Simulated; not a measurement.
# V_Ca in CaI2 (P-3m1), charge 0

Aim: the structure, spin and electronic states of V_Ca in CaI2 (P-3m1) with charge 0. The model is a cell of 54 host atoms with 1 Ca taken out.

Calculated with an electronic-structure code; plane-wave PAW DFT, PBEsol and PBEsol with spin-orbit coupling; relaxation and single points of a defect supercell.

## Step 1: The starting structure

The cell holds 53 atoms: 17 Ca and 36 I. Its edges and angles: a = 13.280 Å, b = 13.280 Å, c = 14.289 Å, α = 90.0°, β = 90.0°, γ = 120.0°. It derives from CaI2 (space group P-3m1). Nearest the centre at fractional (0.667, 0.667, 0.500): I47 at 3.11 Å, I33 at 3.11 Å, I51 at 3.11 Å, I29 at 3.11 Å, I52 at 3.11 Å, I27 at 3.11 Å, Ca16 at 4.43 Å, Ca46 at 4.43 Å.

Structure file:

```xyz
53
Lattice="13.2795 0.0000 0.0000 -6.6398 11.5004 0.0000 0.0000 0.0000 14.2886" Properties=species:S:1:pos:R:3 pbc="T T T"
Ca    0.0000    0.0000    0.0000
I     0.0000    2.5556    1.7655
I     2.2133    1.2778    5.3788
Ca    0.0000    0.0000    7.1443
I     0.0000    2.5556    8.9098
I     2.2133    1.2778   12.5231
Ca   -2.2133    3.8335    0.0000
I    -2.2133    6.3891    1.7655
I     0.0000    5.1113    5.3788
Ca   -2.2133    3.8335    7.1443
I    -2.2133    6.3891    8.9098
I     0.0000    5.1113   12.5231
Ca   -4.4265    7.6669    0.0000
I    -4.4265   10.2226    1.7655
I    -2.2133    8.9448    5.3788
Ca   -4.4265    7.6669    7.1443
I    -4.4265   10.2226    8.9098
I    -2.2133    8.9448   12.5231
Ca    4.4265    0.0000    0.0000
I     4.4265    2.5556    1.7655
I     6.6398    1.2778    5.3788
Ca    4.4265    0.0000    7.1443
I     4.4265    2.5556    8.9098
I     6.6398    1.2778   12.5231
Ca    2.2133    3.8335    0.0000
I     2.2133    6.3891    1.7655
I     4.4265    5.1113    5.3788
Ca    2.2133    3.8335    7.1443
I     2.2133    6.3891    8.9098
I     4.4265    5.1113   12.5231
Ca    0.0000    7.6669    0.0000
I     0.0000   10.2226    1.7655
I     2.2133    8.9448    5.3788
Ca    0.0000    7.6669    7.1443
I     0.0000   10.2226    8.9098
I     2.2133    8.9448   12.5231
Ca    8.8530    0.0000    0.0000
I     8.8530    2.5556    1.7655
I    11.0663    1.2778    5.3788
Ca    8.8530    0.0000    7.1443
I     8.8530    2.5556    8.9098
I    11.0663    1.2778   12.5231
Ca    6.6398    3.8335    0.0000
I     6.6398    6.3891    1.7655
I     8.8530    5.1113    5.3788
Ca    6.6398    3.8335    7.1443
I     6.6398    6.3891    8.9098
I     8.8530    5.1113   12.5231
Ca    4.4265    7.6669    0.0000
I     4.4265   10.2226    1.7655
I     6.6398    8.9448    5.3788
I     4.4265   10.2226    8.9098
I     6.6398    8.9448   12.5231
```

The host's dielectric constants go in as inputs: (3.92, 3.92, 3.49) for the electrons alone, (6.75, 6.75, 4.08) with the ions, computed on the host (DFPT, PBEsol).

The cell's shortest repeat is 13.3 Å.

Spin is on, and the cell's moment is fixed at 2 μB.

## Step 2: Relaxation, PBEsol

Each atom starts 0.05 Å or so off its site in a random direction: a symmetric start keeps its symmetry, and would miss off-centre moves and Jahn–Teller distortions. Forces are taken at the zone centre alone. The moment is locked at 2 μB to get this spin state; other moments, where tried, are runs of their own.

The input, q0_M2.relax/input.yaml:

```yaml
crystal:
  lattice:
    - [4.42650972, 3.0e-08, 0.0]
    - [-2.21325488, 3.83346985, 0.0]
    - [0.0, 0.0, 7.14429217]
  atoms:
    - { symbol: Ca, position: [0.0, 0.0, 0.0] }
    - { symbol: I, position: [0.333333, 0.666667, 0.24712] }
    - { symbol: I, position: [0.666667, 0.333333, 0.75288] }
  supercell: [3, 3, 2]
  defects: [{ vacancy: 51 }]
basis:
  ecutwfc: 420
  xc_grid: 2
hamiltonian:
  xc: pbesol
  pseudopotentials: { kind: paw, paw: { folder: soft_1 }, xc_functional: pbe }
kpoints:
  mp_grid: { grid: [1, 1, 1] }
magnetization:
  spin_polarized: true
  initial_magnetization: 2
  spin_locking: { lock_magnetization: hard }
scf:
  occupations: { method: fixed }
  max_iter: 100
output:
  forces: true
  charged_corrections:
    epsilon: [3.92, 3.92, 3.49]
    static_epsilon: [6.75, 6.75, 4.08]
    defect_position: [0.666667, 0.666667, 0.5]
relax:
  f_tol: 0.02
  max_steps: 60
  random_displacement: { amplitude: 0.05, seed: 358 }
checkpoint:
  write: "../q0_M2.relax.run"
  compress: false
  write_wavefunctions: true
  write_every: 100000
```

The run is started by

```sh
dft run input.yaml --threads 6 --pin off --max-ram 65945MiB --backend cuda --events-out ev --progress --plain --runs-dir out
```

Numbers of over 12 decimals in the logs are rounded to 6 here.

What it wrote:

```text
[... repeated set-up lines and file paths are left out, and long positions are rounded to six places ...]
Engine: dft, x86_64-unknown-linux-gnu
Pseudopotentials: kind: paw
Pseudopotential: Ca, paw, valence charge 10, recommended cutoff 420 eV (normal), soft_1/Ca.paw
Pseudopotential: I, paw, valence charge 17, recommended cutoff 420 eV (normal), soft_1/I.paw
Functional definition: PBEsol
  exchange = pbesol_x
  correlation = pbesol_c
device memory: the entry about to start is reckoned to put 7.9 GiB on a device that reports 78.6 GiB free
GPU FFT provider: cuFFT
GPU libraries: cuBLAS 13.8.2, cuFFT 12.4.0, cuSOLVER 12.3.4
Crystal: 53 atoms, lattice volume = 2182.153 Å³
Basis set: ecut = 420 eV, 42707 PW (Γ), exchange–correlation on 180×180×192 points (8 copies of the dense FFT grid, shifted against one another)
Bands: 471, of which v1, the nominal top of the filled ones, is band 391 counted from 1 (390 counted from 0)
Symmetry: 1 space group operations
k-points: 1
Non-local potential: Ca, projectors of the file, l = 0: 3, l = 1: 2, l = 2: 2
Non-local potential: I, projectors of the file, l = 0: 2, l = 1: 2, l = 2: 2, l = 3: 1
PAW form: soft (Blöchl's): semilocal exchange-correlation on the pseudo side does not see the compensation charge
PAW frozen core: Ca, regenerated for the run's functional, and the local potential with it (the file was generated under x = pbe(κ = 0.804, μ = 0.219515), c = pbe(β = 0.066725))
PAW frozen core: I, regenerated for the run's functional, and the local potential with it (the file was generated under x = pbe(κ = 0.804, μ = 0.219515), c = pbe(β = 0.066725))
PAW one-centre angular grid: Ca, 110 points (default); XC on 64 Gauss nodes
PAW one-centre angular grid: I, 590 points (default); XC on 64 Gauss nodes
Starting moments: Σ|m| = 2 μB on 53 of 53 sites
Initial wavefunctions: pseudopotential atomic-orbital guess
GPU buffer pool allocated for 777600 grid points (all kernels)
GPU transforms: local potential and band sums: pruned to the plane-wave sphere, on 90×90×96
Functional: x = pbesol(κ = 0.804, μ = 0.123457), c = pbesol(β = 0.046)
SCF iter   1: F=—  HF=-298229.555973 eV  |F-HF|=—  |Δ(HF+E_count)|=         —  Δρ=4.67e-2 (↑4.67e-2 ↓4.45e-2)  dr2=7.90e2  dr2_m=1.08e-1  M=2.000 μB ∫|m|=2.049 μB  β_m=0.30  ethr=3.10e-3  ⟨swp⟩=13.0  Hψ=5354  notcnv=0  defer=148
preconditioner: auto → Resta (q_TF=auto, 2.299 Å⁻¹)  ε∞=4.2  [insulator: Δε(μ)=0.003 eV  Ē_g=7.484 eV  n_scr=442 (ndim 8)  ℏωp=13.4 eV  f_vac=0.092  ε∞_Penn≈4.2]
spin=Collinear: Resta preconditioning applied to the charge; magnetization (m = ρ↑ − ρ↓) channel mixes plain (no charge-response kernel on spin).
SCF iter   2: F=—  HF=-298147.511997 eV  |F-HF|=—  |Δ(HF+E_count)|=    8.20e1  Δρ=1.04e-2 (↑9.57e-3 ↓1.04e-2)  dr2=4.40e1  dr2_m=5.16e-2  M=2.000 μB ∫|m|=2.035 μB  β_m=0.32  ethr=3.10e-3  ⟨swp⟩=7.0  Hψ=1959  notcnv=0  defer=154
[...]
SCF iter   8: F=—  HF=-298139.279592 eV  |F-HF|=—  |Δ(HF+E_count)|=   5.58e-2  Δρ=3.63e-3 (↑4.26e-4 ↓3.63e-3)  dr2=9.16e-1  dr2_m=6.54e-2  M=2.000 μB ∫|m|=2.124 μB  β_m=0.50  ethr=1.74e-4  ⟨swp⟩=1.5  Hψ=809  notcnv=0  defer=150
SCF iter   9: F=—  HF=-298139.264044 eV  |F-HF|=—  |Δ(HF+E_count)|=   1.55e-2  Δρ=2.27e-3 (↑3.79e-4 ↓2.27e-3)  dr2=2.57e-1  dr2_m=2.65e-2  M=2.000 μB ∫|m|=2.093 μB  β_m=0.58  ethr=1.17e-4  ⟨swp⟩=1.0  Hψ=798  notcnv=0  defer=149
SCF iter  10: F=—  HF=-298139.289997 eV  |F-HF|=—  |Δ(HF+E_count)|=   2.60e-2  Δρ=3.50e-3 (↑2.54e-4 ↓3.50e-3)  dr2=1.17e0  dr2_m=6.03e-2  M=2.000 μB ∫|m|=2.131 μB  β_m=0.33  ethr=3.29e-5  ⟨swp⟩=3.5  Hψ=1071  notcnv=0  defer=156  recentre
[...]
SCF iter  91: F=-298138.796117 eV  HF=-298139.265415 eV  |F-HF|=4.69e-1  |Δ(HF+E_count)|=   9.08e-4  Δρ=2.58e-3 (↑1.12e-5 ↓2.58e-3)  dr2=5.87e-1  dr2_m=3.32e-2  M=2.000 μB ∫|m|=2.130 μB  β_m=0.01  ethr=4.28e-6  ⟨swp⟩=1.0  Hψ=926  notcnv=0  defer=148
SCF iter  92: F=-298138.804006 eV  HF=-298139.265120 eV  |F-HF|=4.61e-1  |Δ(HF+E_count)|=   2.95e-4  Δρ=2.56e-3 (↑1.07e-5 ↓2.56e-3)  dr2=5.77e-1  dr2_m=3.28e-2  M=2.000 μB ∫|m|=2.130 μB  β_m=0.00  ethr=4.28e-6  ⟨swp⟩=1.0  Hψ=801  notcnv=0  defer=148
SCF iter  93: F=-298138.818302 eV  HF=-298139.264887 eV  |F-HF|=4.47e-1  |Δ(HF+E_count)|=   2.33e-4  Δρ=2.53e-3 (↑1.05e-5 ↓2.53e-3)  dr2=5.60e-1  dr2_m=3.20e-2  M=2.000 μB ∫|m|=2.129 μB  β_m=0.00  ethr=4.28e-6  ⟨swp⟩=1.0  Hψ=926  notcnv=0  defer=149
SCF iter  94: F=-298138.854595 eV  HF=-298139.264763 eV  |F-HF|=4.10e-1  |Δ(HF+E_count)|=   1.24e-4  Δρ=2.44e-3 (↑9.70e-6 ↓2.44e-3)  dr2=5.15e-1  dr2_m=2.97e-2  M=2.000 μB ∫|m|=2.127 μB  β_m=0.00  ethr=4.28e-6  ⟨swp⟩=1.0  Hψ=801  notcnv=0  defer=149
SCF iter  95: F=-298139.034348 eV  HF=-298139.264602 eV  |F-HF|=2.30e-1  |Δ(HF+E_count)|=   1.61e-4  Δρ=1.84e-3 (↑1.02e-5 ↓1.84e-3)  dr2=2.90e-1  dr2_m=1.70e-2  M=2.000 μB ∫|m|=2.121 μB  β_m=0.00  ethr=4.28e-6  ⟨swp⟩=1.5  Hψ=937  notcnv=0  defer=148
SCF iter  96: F=-298138.990764 eV  HF=-298139.264560 eV  |F-HF|=2.74e-1  |Δ(HF+E_count)|=   4.18e-5  Δρ=2.01e-3 (↑1.04e-5 ↓2.01e-3)  dr2=3.45e-1  dr2_m=2.02e-2  M=2.000 μB ∫|m|=2.128 μB  β_m=0.00  ethr=4.28e-6  ⟨swp⟩=1.0  Hψ=801  notcnv=0  defer=148
SCF iter  97: F=-298139.080942 eV  HF=-298139.264538 eV  |F-HF|=1.84e-1  |Δ(HF+E_count)|=   2.16e-5  Δρ=1.67e-3 (↑1.03e-5 ↓1.67e-3)  dr2=2.33e-1  dr2_m=1.39e-2  M=2.000 μB ∫|m|=2.122 μB  β_m=0.00  ethr=4.28e-6  ⟨swp⟩=1.0  Hψ=926  notcnv=0  defer=148
SCF iter  98: F=-298138.854231 eV  HF=-298139.264613 eV  |F-HF|=4.10e-1  |Δ(HF+E_count)|=   7.45e-5  Δρ=2.42e-3 (↑1.05e-5 ↓2.42e-3)  dr2=5.14e-1  dr2_m=2.92e-2  M=2.000 μB ∫|m|=2.127 μB  β_m=0.00  ethr=4.28e-6  ⟨swp⟩=1.0  Hψ=1751  notcnv=0  recentre
SCF iter  99: F=-298138.955868 eV  HF=-298139.264661 eV  |F-HF|=3.09e-1  |Δ(HF+E_count)|=   4.86e-5  Δρ=2.09e-3 (↑1.05e-5 ↓2.09e-3)  dr2=3.87e-1  dr2_m=2.19e-2  M=2.000 μB ∫|m|=2.122 μB  β_m=0.00  ethr=4.28e-6  ⟨swp⟩=1.0  Hψ=1876  notcnv=0
SCF iter 100: F=-298139.085380 eV  HF=-298139.264513 eV  |F-HF|=1.79e-1  |Δ(HF+E_count)|=   1.48e-4  Δρ=1.86e-3 (↑1.02e-5 ↓1.86e-3)  dr2=2.40e-1  dr2_m=1.73e-2  M=2.000 μB ∫|m|=2.134 μB  β_m=0.00  ethr=4.28e-6  ⟨swp⟩=1.0  Hψ=1751  notcnv=0
Error: did not converge after 100 iterations: dr2 = 2.40e-1 (threshold 1.00e-5), under the density mixer `msr1`, which `scf.mixing.algorithm: auto` chose by the deck's other keys (a typed `msr1` with `scf.mixing.negative_modes: turned` turns such directions [...]
```

Elapsed: 7 s, on 1 × NVIDIA H100 80GB HBM3 with 6 threads of AMD EPYC 7R13 (Zen 3), shared host; peak memory 1.3 GiB.

In the SCF lines HF is the Harris–Foulkes energy and dr2 the Hartree energy of the density residual, in eV; the loop may stop once dr2 is under the threshold and the program's other checks hold. Hψ counts applications of the Hamiltonian.

Residual by cycle:

cycle, log10 residual and a bar from the least value:
```
        1        2.9 ##############################
       10        0.1 #######
       19       -0.3 ###
       28       -0.4 ##
       37       -0.5 ##
       46       -0.7 
       55       -0.6 #
       64       -0.7 #
       73       -0.4 ##
       82       -0.3 ####
       91       -0.2 ####
      100       -0.6 #
```

No converged result was reached; the numbers in the log don't describe the system.

After 100 cycles the residual stands at 0.24, against 0.22 at cycle 51 and a least value of 0.033. The cap of 100 cycles in the input ended the loop.

The program's message: “Error: did not converge after 100 iterations: dr2 = 2.40e-1 (threshold 1.00e-5), under the density mixer `msr1`, which `scf.mixing.algorithm: auto` chose by the deck's other keys (a typed `msr1` with …”

## Step 3: Relaxing the atoms

Random displacements of about 0.05 Å break the site symmetry at the start, so that the relaxation can reach a distorted minimum if there is one. Forces are taken at the zone centre alone. The moment is locked at 2 μB to get this spin state; other moments, where tried, are runs of their own.

The mend: a small smearing, so that levels that cross can share an electron.

q0_M2.relax_smeared/input.yaml, as its differences from q0_M2.relax/input.yaml of step 2:

```diff
@@ -24,3 +24,3 @@
 scf:
-  occupations: { method: fixed }
+  occupations: { method: fermi_dirac, width: 0.01 }
   max_iter: 100
@@ -37,3 +37,3 @@
 checkpoint:
-  write: "../q0_M2.relax.run"
+  write: "../q0_M2.relax_smeared.run"
   compress: false
```

What it wrote:

```text
[...]
GPU FFT provider: cuFFT
GPU libraries: cuBLAS 13.8.2, cuFFT 12.4.0, cuSOLVER 12.3.4
Crystal: 53 atoms, lattice volume = 2182.153 Å³
Basis set: ecut = 420 eV, 42707 PW (Γ), exchange–correlation on 180×180×192 points (8 copies of the dense FFT grid, shifted against one another)
Bands: 471, of which v1, the nominal top of the filled ones, is band 391 counted from 1 (390 counted from 0)
Symmetry: 1 space group operations
k-points: 1
[...]
Starting moments: Σ|m| = 2 μB on 53 of 53 sites
[...]
GPU buffer pool allocated for 777600 grid points (all kernels)
[...]
SCF iter   1: F=—  HF=-298229.808747 eV  |F-HF|=—  |Δ(HF+E_count)|=         —  Δρ=4.79e-2 (↑4.79e-2 ↓4.54e-2)  dr2=8.27e2  dr2_m=1.16e-1  M=2.000 μB ∫|m|=2.059 μB  β_m=0.30  ethr=3.10e-3  ⟨swp⟩=13.0  Hψ=5554  notcnv=0
[...]
spin=Collinear: Kerker preconditioning applied to the charge; magnetization (m = ρ↑ − ρ↓) channel mixes plain (no charge-response kernel on spin).
SCF iter   2: F=—  HF=-298165.004600 eV  |F-HF|=—  |Δ(HF+E_count)|=    6.48e1  Δρ=1.69e-2 (↑1.58e-2 ↓1.69e-2)  dr2=1.23e2  dr2_m=1.41e-1  M=2.000 μB ∫|m|=2.125 μB  β_m=0.36  ethr=3.10e-3  ⟨swp⟩=4.5  Hψ=2726  notcnv=0  defer=130
[...]
SCF iter  26: F=-298139.292029 eV  HF=-298139.292029 eV  |F-HF|=1.83e-7  |Δ(HF+E_count)|=   1.36e-7  Δρ=1.87e-6 (↑7.07e-7 ↓1.87e-6)  dr2=3.47e-7  dr2_m=1.57e-8  M=2.000 μB ∫|m|=2.065 μB  ethr=4.02e-10  ⟨swp⟩=2.5  Hψ=1789  notcnv=0
SCF 1 converged in 26 iterations: F = -298139.292029 eV  dr2 = 3.47e-7
[...]
relax step   1: F+E_penalty+E_count = -298139.29202923 eV  Δ(F+E_penalty+E_count) = +0.000e0 eV  max|allowed force component| = 4.066e-1 eV/Å  Δτ_max = 0.0000 Å  (26 SCF iters, dr2 threshold 1.00e-5 eV, accepted)
[... the SCF cycles and remarks between the steps are left out from here to the last step ...]
relax step   2: F+E_penalty+E_count = -298139.47077451 eV  Δ(F+E_penalty+E_count) = -1.787e-1 eV  max|allowed force component| = 1.788e-1 eV/Å  Δτ_max = 0.0829 Å  (17 SCF iters, dr2 threshold 1.03e-5 eV, accepted)
relax step   3: F+E_penalty+E_count = -298139.51658479 eV  Δ(F+E_penalty+E_count) = -4.581e-2 eV  max|allowed force component| = 8.811e-2 eV/Å  Δτ_max = 0.2000 Å  (21 SCF iters, dr2 threshold 2.00e-6 eV, accepted)
relax step   4: F+E_penalty+E_count = -298139.54047329 eV  Δ(F+E_penalty+E_count) = -2.389e-2 eV  max|allowed force component| = 7.560e-2 eV/Å  Δτ_max = 0.1377 Å  (20 SCF iters, dr2 threshold 1.50e-6 eV, accepted)
relax step   5: F+E_penalty+E_count = -298139.57715003 eV  Δ(F+E_penalty+E_count) = -3.668e-2 eV  max|allowed force component| = 6.972e-2 eV/Å  Δτ_max = 0.1970 Å  (13 SCF iters, dr2 threshold 1.39e-6 eV, accepted)
relax step   6: F+E_penalty+E_count = -298139.62955413 eV  Δ(F+E_penalty+E_count) = -5.240e-2 eV  max|allowed force component| = 1.477e-1 eV/Å  Δτ_max = 0.1990 Å  (11 SCF iters, dr2 threshold 3.58e-6 eV, accepted)
relax step   7: F+E_penalty+E_count = -298139.66274699 eV  Δ(F+E_penalty+E_count) = -3.319e-2 eV  max|allowed force component| = 1.947e-1 eV/Å  Δτ_max = 0.1991 Å  (6 SCF iters, dr2 threshold 1.85e-5 eV, accepted)
relax step   8: F+E_penalty+E_count = -298139.69330350 eV  Δ(F+E_penalty+E_count) = -3.056e-2 eV  max|allowed force component| = 1.105e-1 eV/Å  Δτ_max = 0.2000 Å  (6 SCF iters, dr2 threshold 3.79e-5 eV, accepted)
relax step   9: F+E_penalty+E_count = -298139.67540966 eV  Δ(F+E_penalty+E_count) = +1.789e-2 eV  max|allowed force component| = 1.002e-1 eV/Å  Δτ_max = 0.1157 Å  (6 SCF iters, dr2 threshold 3.93e-6 eV, rejected (line search))
relax step  10: F+E_penalty+E_count = -298139.70993454 eV  Δ(F+E_penalty+E_count) = -1.663e-2 eV  max|allowed force component| = 2.873e-2 eV/Å  Δτ_max = 0.0578 Å  (9 SCF iters, accepted)
SCF iter   1: F=—  HF=-298139.710666 eV  |F-HF|=—  |Δ(HF+E_count)|=         —  Δρ=6.15e-4 (↑4.01e-4 ↓6.15e-4)  dr2=1.72e-2  dr2_m=1.23e-3  M=2.000 μB ∫|m|=2.201 μB  β_m=0.30  ethr=3.67e-5  ⟨swp⟩=8.5  Hψ=2850  notcnv=0  defer=134
[...]
SCF iter   7: F=-298139.711507 eV  HF=-298139.711507 eV  |F-HF|=3.65e-8  |Δ(HF+E_count)|=   1.85e-7  Δρ=5.52e-7 (↑4.27e-7 ↓5.52e-7)  dr2=4.51e-8  dr2_m=7.76e-10  M=2.000 μB ∫|m|=2.201 μB  ethr=1.28e-11  ⟨swp⟩=4.0  Hψ=2726  notcnv=0
SCF 11 converged in 7 iterations: F = -298139.711507 eV  dr2 = 4.51e-8
relax step  11: F+E_penalty+E_count = -298139.71150681 eV  Δ(F+E_penalty+E_count) = -1.572e-3 eV  max|allowed force component| = 8.786e-3 eV/Å  Δτ_max = 0.0476 Å  (7 SCF iters, accepted)
NSCF: frozen V_eff on 1 k-points
the band table was solved once a step of the walk had ended and its energy, with any forces and stress, was formed, with the checks that follow a solve (5168 applications of the Hamiltonian). They found nothing against the state; [...]
SCF converged after 7 iterations
Stability checked in part: among states of this total moment the steps that led to this state did not find it unstable. No probe was made; neither looks for a lower state of another moment (fixed_total_moment; see scf.lower_state_search)
Magnetization: 2.0000 μB (392.0000 up, 390.0000 down)
Absolute magnetization: 2.1364 μB (∫|ρ↑−ρ↓|, with the PAW one-centre terms)
[...]
Per-site moments (μB) at R_I (Å): [(1.518972038830429e-5, 1.278106), (0.00106065, 1.277632), (0.00515271, 1.264187), [... 50 left out ...]
Free energy (F): -298139.711507 eV
[...]
Internal energy: -298139.711507 eV  (E = F + TS)
E sigma→0 (E₀):  -298139.711507 eV
Entropy (-TS):   -0.000000 eV (-0.000 meV/atom)
Fermi energy:    4.240196 (↑ 5.809262, ↓ 4.239599) eV
[...]
--- Forces (eV/Å), atoms counted from 1 ---
  atom   1  Ca    -0.00107783     0.00115241     0.00728534
  atom   2  I      0.00094587    -0.00103092    -0.00203247
  [... 24 atoms left out ...]
  atom  27  I      0.00279162     0.00274683     0.00096257
  atom  28  Ca    -0.00703518    -0.00170163    -0.00367944
  atom  29  I     -0.00002206     0.00153783     0.00370185
  [... 3 atoms left out ...]
  atom  33  I     -0.00408665     0.00080516    -0.00207922
  atom  34  Ca     0.00010872    -0.00343258    -0.00349961
  [... 5 atoms left out ...]
  atom  40  Ca     0.00095699     0.00003279    -0.00452702
  [... 5 atoms left out ...]
  atom  46  Ca    -0.00148947    -0.00443083    -0.00427808
  atom  47  I     -0.00144798     0.00306246     0.00114857
  [... 3 atoms left out ...]
  atom  51  I      0.00441300    -0.00269968    -0.00432195
  atom  52  I     -0.00351906    -0.00557874     0.00043229
  [... 1 atom left out ...]
  max |Σ_I F_I| component: 4.44e-5 eV/Å
--- Band table (eV) ---
[...]
--- Relaxed structure (11 steps of the walk, 10 accepted, 0 SCFs on fresh bases) ---
  F+E_penalty+E_count = -298139.71150681 eV   max|allowed force component| = 8.786e-3 eV/Å
  atoms:
    - { symbol: Ca, position: [-1.4224532514452555e-5, 0.000138, -0.000153] }
    - { symbol: I, position: [0.112364, 0.222220, 0.123300] }
    [... 24 atoms left out ...]
    - { symbol: I, position: [0.560584, 0.470995, 0.408688] }
    - { symbol: Ca, position: [0.322080, 0.322504, 0.500184] }
    - { symbol: I, position: [0.472908, 0.562160, 0.589331] }
    [... 3 atoms left out ...]
    - { symbol: I, position: [0.545995, 0.788958, 0.354001] }
    - { symbol: Ca, position: [0.338160, 0.669115, 0.480522] }
    [... 5 atoms left out ...]
    - { symbol: Ca, position: [0.665212, -0.003705, 0.481028] }
    [... 5 atoms left out ...]
    - { symbol: Ca, position: [0.668301, 0.338622, 0.519884] }
    - { symbol: I, position: [0.787539, 0.545616, 0.647059] }
    [... 3 atoms left out ...]
    - { symbol: I, position: [0.859906, 0.772668, 0.411638] }
    - { symbol: I, position: [0.773258, 0.864406, 0.592391] }
    [... 1 atom left out ...]
```

Wall time 21 s (1 × NVIDIA H100 80GB HBM3 with 6 threads); peak memory 2.3 GiB; 38 s of CPU time.

The steps of the relaxation:

```csv
step,energy less that of the first step (eV),largest force component (eV/Å)
1,0.0000,0.4066
2,-0.1787,0.1788
3,-0.2246,0.0881
4,-0.2484,0.0756
5,-0.2851,0.0697
6,-0.3375,0.1477
7,-0.3707,0.1947
8,-0.4013,0.1105
9,-0.3834,0.1002
10,-0.4179,0.0287
11,-0.4195,0.0088
```

Relaxation step 9 was tried and not accepted.

The atoms that moved most (Å, from the sites as typed, ahead of the random displacement, the mean shift of all atoms taken out):

```csv
atom,dx,dy,dz,length
I51,-0.350,-0.067,0.503,0.616
I29,0.335,0.068,-0.489,0.597
I27,-0.109,0.297,0.460,0.559
I52,0.103,-0.290,-0.446,0.542
I47,0.196,-0.123,0.335,0.408
I33,-0.200,0.120,-0.321,0.397
Ca16,-0.061,-0.020,0.288,0.295
Ca46,-0.013,0.052,0.284,0.289
```

The largest force component ends at 0.0088 eV/Å, within the tolerance of 0.02 eV/Å. The energy fell by 0.42 eV, counted from the randomly displaced start.

The atoms nearest to the centre after the run:

```csv
atom,distance (Å)
I51,2.559
I29,2.570
I27,2.603
I52,2.631
I47,3.487
I33,3.487
Ca16,4.374
Ca46,4.376
Ca34,4.388
Ca40,4.395
```

Among the atoms that came to bonding distance: I52–I51 3.30 Å (from 4.36); I27–I29 3.30 Å (from 4.36).

(Part 1 of 3 ends here.)

[Logs are printed without paths, hosts, clocks, repeated set-up lines and the standing remarks that a program may print on its own settings, such as how far it seeks lower states.]

[Hosts, paths, dates, database ids (printed as entryN), source tags and the programs' standing remarks are cut or masked in the printed files.]

[A defect's name tells the site on which it was built; relaxed atoms can leave that site.]

[For some hosts the program warned that the k-mesh of the response run may be too coarse for force constants and the static dielectric constant; such warnings are not shown here.]
